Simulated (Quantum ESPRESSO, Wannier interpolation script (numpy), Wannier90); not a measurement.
# ZrN: Hall response under strain, part 2 of 2

How sensitive is the Hall response of ZrN to the lattice?

Quantum ESPRESSO and Wannier90; PBE, plane waves, spinors with spin–orbit coupling; Wannier interpolation.

So far. Step 6 (Interpolation on dense meshes): On the meshes from coarse to fine the spin Hall component z:xy at 300 K reads -73, -108 and -90 (hbar/e) S/cm. The last step changes it by about 20 %, so the sum is not converged. Step 7 (Self-consistent run, Quantum ESPRESSO): The run, held to time reversal, converged; its Fermi energy lies at 19.23 eV on this program's zero.

The database entry behind the starting cell differs from later determinations by our own check (an axis about 0.5 % long against later determinations), so it need not match the best structure at ambient conditions.

## 8. Wannier90

Level of this step: PBE plane-wave DFT on spinors with spin-orbit coupling, PseudoDojo norm-conserving fully relativistic potentials; Wannier functions (Wannier90).

Wannier90 is run for this member, with no localisation steps.

The input, w.win:

```
num_wann = 20
num_bands = 32
exclude_bands = 1-8
dis_win_max = 43.02
dis_froz_max = 22.23
dis_num_iter = 100
dis_conv_tol = 1e-7
dis_mix_ratio = 0.8
num_iter = 0
conv_tol = 1e-6
conv_window = 4
num_print_cycles = 50
guiding_centres = true
spinors = true
spn_formatted = true
write_u_matrices = true
begin projections
f=0.500000,0.500000,0.500000:s;d
f=0.000000,0.000000,0.000000:s;p
end projections
begin unit_cell_cart
ang
 0.00000000 2.23695430 2.23695430
 2.23695430 0.00000000 2.23695430
 2.23695430 2.23695430 0.00000000
end unit_cell_cart
begin atoms_frac
Zr 0.50000000 0.50000000 0.50000000
N 0.00000000 0.00000000 0.00000000
end atoms_frac
mp_grid = 5 5 5
begin kpoints
 0.0000000000 0.0000000000 0.0000000000
 0.0000000000 0.0000000000 0.2000000000
 0.0000000000 0.0000000000 0.4000000000
 ... (the rest of the uniform mesh)
end kpoints
```

On the command line:

```sh
$ OMP_NUM_THREADS=1 mpirun -n 8 wannier90.x w > wannier90.out
```

Log:

```text
[excerpt: banners, tables of k-points and intermediate centres left out]
                                    SYSTEM
                                    ------
                              Lattice Vectors (Ang)
                    a_1     0.000000   2.236954   2.236954
                    a_2     2.236954   0.000000   2.236954
                    a_3     2.236954   2.236954   0.000000
                   Unit Cell Volume:      22.38728  (Ang^3)
                        Reciprocal-Space Vectors (Ang^-1)
                    b_1    -1.404406   1.404406   1.404406
[...]
 All done: wannier90 exiting
```

Hardware: 8 MPI ranks of Arm Neoverse V2, shared host.

Numbers from this step:

* gauge-invariant spread: 22.08 Å²
* diagonal spread: 9.47e-5 Å²
* off-diagonal spread: 3.846 Å²
* total spread: 25.92 Å²

Interpolated by postw90 (geninterp) along a path through the zone, the model misses the run's bands near the Fermi energy by 40 meV r.m.s. (127 meV at most).

## 9. Sums over the zone

The same sums are made on Wannier90's model.

The input, berry.in:

```
seed = w
model = wannier90
reduce_mesh = true
fermi_energy = 19.23459
temperature = 300
threads = 8
electrons = 9
meshes = 40 40 40  80 80 80  120 120 120
outer_window = 2.45 43.02
frozen_window = 2.45 22.23
broadening = 0.2
```

On the command line:

```sh
$ python berry.py berry.in
```

Log:

```text
Wannier interpolation of Berry-phase quantities

 bands 32, functions 20, k-points 125 (5 5 5), neighbours 8
 states in the outer window: 22 to 30; frozen: 10 to 18
 subspace: Omega_I = 22.0776 A^2 [...]; least singular value of the projections 1.53e-01; [...]; share on the trial orbitals 0.9782
 total spread 25.9234 A^2
   n      centre (A)                     spread (A^2)
   1    2.2370    2.2370    2.2370     2.8277
   2    2.2370    2.2370    2.2370     2.8277
   3    2.2370    2.2370    2.2370     1.0407
   4    2.2370    2.2370    2.2370     1.0407
   5    2.2370    2.2370    2.2370     1.6123
   6    2.2370    2.2370    2.2370     1.6123
[...]
sums are averaged over 96 operations of the point group (48 with time reversal)
 Fermi level of the model for 9 electrons at 300 K: 19.2277 eV (-7 meV from the typed one)
 model ready after 2 s

 anomalous Hall conductivity at the Fermi level (S/cm)
   mesh            T = 0: yz          zx          xy    |  T: yz          zx          xy       seconds   points summed
   40   40   40          0.0         0.0         0.0  |         0.0         0.0         0.0       5.7     64000
   80   80   80          0.0         0.0         0.0  |         0.0         0.0         0.0       1.8     18125
  120  120  120          0.0         0.0         0.0  |         0.0         0.0         0.0       4.8     51625
 mesh 40 40 40: spin Hall z:xy x:yz y:zx     -70.5     -70.5     -70.5; orbital     862.4     862.4     862.4; Nernst   0.000   0.000   0.000
 mesh 80 80 80: spin Hall z:xy x:yz y:zx    -111.7    -111.7    -111.7; orbital     925.6     925.6     925.6; Nernst   0.000   0.000   0.000
 mesh 120 120 120: spin Hall z:xy x:yz y:zx     -88.6     -88.6     -88.6; orbital     887.2     887.2     887.2; Nernst   0.000   0.000   0.000
 largest part removed by the averaging on the shifted mesh 40 40 40 (noise of model and mesh): ahc 0, shc 19, ohc 164

 at the Fermi level, T = 300 K: states below 9.000, density of states 0.600 /eV a cell
[...]
plasma energies xx yy zz (eV):    9.280    9.280    9.280
[...]
spin Hall conductivity ((hbar/e) S/cm); rows current, columns field
   x         0.0        0.0        0.0
             0.0        0.0      -88.6
             0.0       88.6        0.0
   y         0.0        0.0       88.6
             0.0        0.0        0.0
           -88.6        0.0        0.0
   z         0.0      -88.6        0.0
            88.6        0.0        0.0
             0.0        0.0        0.0
 orbital (atom-centred) Hall conductivity ((hbar/e) S/cm); rows current, columns field
   x         0.0        0.0        0.0
             0.0        0.0      887.2
             0.0     -887.2        0.0
   y         0.0        0.0     -887.2
             0.0        0.0        0.0
           887.2        0.0        0.0
   z         0.0      887.2        0.0
          -887.2        0.0        0.0
             0.0        0.0        0.0
[...]
done after 14 s
```

It took 14 s on 8 threads; peak memory 0.25 GiB; 1.7 min of CPU time.

The model follows the run's bands within 1.5 eV of the Fermi energy to 40 meV r.m.s. and 127 meV at worst, inside the 50 and 400 meV that were set as limits.

On the meshes from coarse to fine the spin Hall component z:xy at 300 K reads -70, -112 and -89 (hbar/e) S/cm. The last step changes it by about 26 %, so the sum is not converged.

## 10. The other members

The remaining members follow the same steps, on meshes that follow the cell. Their meshes and the values on the three meshes of the zone sum are listed; a run whose values don't stand shows the reason.

```
                 run  SCF mesh  Wannier mesh   finest sum  spin Hall value on the three meshes
volume strain -0.060     8×8×8         5×5×5  120×120×120                       -72, -109, -90
volume strain -0.040     8×8×8         5×5×5  120×120×120                       -70, -110, -89
volume strain -0.020     8×8×8         5×5×5  120×120×120                       -71, -109, -89
volume strain +0.020     8×8×8         5×5×5  120×120×120                       -74, -108, -90
volume strain +0.040     8×8×8         5×5×5  115×115×115                       -76, -107, -92
volume strain +0.060     8×8×8         5×5×5  115×115×115                       -76, -107, -90
volume strain +0.080     8×8×8         5×5×5  115×115×115                       -76, -108, -90
```

## 11. The runs together

```
                 run  spin Hall conductivity ((hbar/e) S/cm)  miss along the path near the Fermi energy, r.m.s. (eV)
          unstrained                                     -90                                                  0.0327
volume strain -0.080                                     -89                                                  0.0401
volume strain -0.060                                     -90                                                  0.0381
volume strain -0.040                                     -89                                                  0.0352
volume strain -0.020                                     -89                                                  0.0337
volume strain +0.020                                     -90                                                  0.0319
volume strain +0.040                                     -92                                                   0.032
volume strain +0.060                                     -90                                                  0.0306
volume strain +0.080                                     -90                                                  0.0287
```

The runs together, line z:xy. The spin Hall conductivity, z:xy by shift of the Fermi energy, zero at the neutral filling; values in (hbar/e) S/cm:

```
shift of the Fermi energy (eV)  unstrained  volume strain -0.080  volume strain -0.060  volume strain -0.040  volume strain -0.020  volume strain +0.020
                         -1.50       -12.1                 -11.7                 -11.5                 -12.3                 -12.2                 -12.1
                         -1.40       -11.7                 -11.2                 -11.1                 -11.8                 -11.8                 -11.8
                         -1.25       -11.4                 -10.6                 -10.6                 -11.4                 -11.4                 -11.4
                         -1.15       -11.2                 -10.4                 -10.3                 -11.2                 -11.2                 -11.3
                         -1.00       -11.2                 -10.1                 -10.2                   -11                 -11.1                 -11.3
                         -0.90       -11.2                 -10.1                 -10.2                   -11                 -11.1                 -11.4
                         -0.80       -11.3                 -10.1                 -10.2                 -11.1                 -11.2                 -11.5
                         -0.65       -11.7                 -10.3                 -10.4                 -11.3                 -11.5                 -11.9
                         -0.55       -11.8                  -9.8                 -10.2                 -11.2                 -11.5                 -12.1
                         -0.40         1.9                  12.8                  10.2                   6.9                   4.4                  -0.3
                         -0.30        15.6                  15.5                  15.6                  15.6                  15.7                  15.8
                         -0.20        -7.6                 -11.8                 -10.2                 -10.1                  -8.8                  -5.3
                         -0.05       -72.1                 -72.9                 -73.1                 -71.6                 -71.8                 -71.6
                          0.00       -89.7                 -88.6                 -89.6                 -88.6                 -88.7                 -90.5
                          0.05        -102                 -98.5                 -99.5                 -99.6                  -100                  -103
                          0.20        -109                  -104                  -106                  -107                  -107                  -109
                          0.30        -105                  -101                  -102                  -103                  -104                  -106
                          0.40        -100                 -97.6                 -98.1                 -98.5                 -98.9                  -100
                          0.55       -91.5                 -91.9                 -91.5                 -89.9                 -90.6                 -93.1
                          0.65         -85                 -86.4                 -87.9                 -84.5                 -85.7                 -85.9
                          0.80       -68.5                 -76.1                 -74.2                 -67.8                 -67.5                 -69.1
                          0.90       -56.8                 -60.6                 -59.8                 -54.2                 -54.9                 -57.2
                          1.00       -52.8                 -47.4                 -47.5                 -45.6                 -48.8                 -58.4
                          1.15       -76.8                 -51.2                 -58.3                 -68.8                   -73                 -81.4
                          1.25       -86.4                 -63.8                   -65                 -75.8                 -80.4                 -91.7
                          1.40       -87.4                 -71.6                 -76.2                 -82.6                 -83.1                 -92.4
                          1.50       -93.1                 -70.6                 -71.3                 -85.2                 -90.8                   -94
```

The three components z:xy, x:yz and y:zx, in (ħ/e) S/cm:

```
                 run  z:xy  x:yz  y:zx
          unstrained   -90   -90   -90
volume strain -0.080   -89   -89   -89
volume strain -0.060   -90   -90   -90
volume strain -0.040   -89   -89   -89
volume strain -0.020   -89   -89   -89
volume strain +0.020   -90   -90   -90
volume strain +0.040   -92   -92   -92
volume strain +0.060   -90   -90   -90
volume strain +0.080   -90   -90   -90
```

## 12. Outcome

* spin Hall conductivity z:xy, unstrained: -90 (hbar/e) S/cm, in doubt
* spin Hall conductivity z:xy, volume strain -0.080: -89 (hbar/e) S/cm, in doubt
* spin Hall conductivity z:xy, volume strain -0.060: -90 (hbar/e) S/cm, in doubt
* spin Hall conductivity z:xy, volume strain -0.040: -89 (hbar/e) S/cm, in doubt
* spin Hall conductivity z:xy, volume strain -0.020: -89 (hbar/e) S/cm, in doubt
* spin Hall conductivity z:xy, volume strain +0.020: -90 (hbar/e) S/cm, in doubt
* spin Hall conductivity z:xy, volume strain +0.040: -92 (hbar/e) S/cm, in doubt
* spin Hall conductivity z:xy, volume strain +0.060: -90 (hbar/e) S/cm, in doubt
* spin Hall conductivity z:xy, volume strain +0.080: -90 (hbar/e) S/cm, in doubt

The three components, equal by symmetry, span -92 to -89 (ħ/e) S/cm over the 9 runs whose values stand. Atoms moved with the cell and were not relaxed. In doubt for unstrained: the spin Hall value (not converged in the mesh). In doubt for volume strain -0.080: the spin Hall value (not converged in the mesh). In doubt for volume strain -0.060: the spin Hall value (not converged in the mesh). In doubt for volume strain -0.040: the spin Hall value (not converged in the mesh). In doubt for volume strain -0.020: the spin Hall value (not converged in the mesh). In doubt for volume strain +0.020: the spin Hall value (not converged in the mesh). In doubt for volume strain +0.040: the spin Hall value (not converged in the mesh). In doubt for volume strain +0.060: the spin Hall value (not converged in the mesh). In doubt for volume strain +0.080: the spin Hall value (not converged in the mesh). Only the intrinsic part is computed; wherever there are carriers, scattering adds side-jump and skew parts of either sign.

[Logs and program files are shortened in this print: banners, set-up blocks, solver, clock and traceback lines can be left out without a mark of their own.]

[Logs are printed without paths, hosts, clocks, repeated set-up lines and the standing remarks that a program may print on its own settings, such as how far it seeks lower states.]

[Hosts, paths, dates, database ids (printed as entryN), source tags and the programs' standing remarks are cut or masked in the printed files.]

[Where a cell is said to come from a database of computed structures, the database is the Materials Project.]

[Lattice constants of own cells that a recipe calls measured were typed without a cited source.]

[This study's Quantum ESPRESSO runs used version 7.5.]
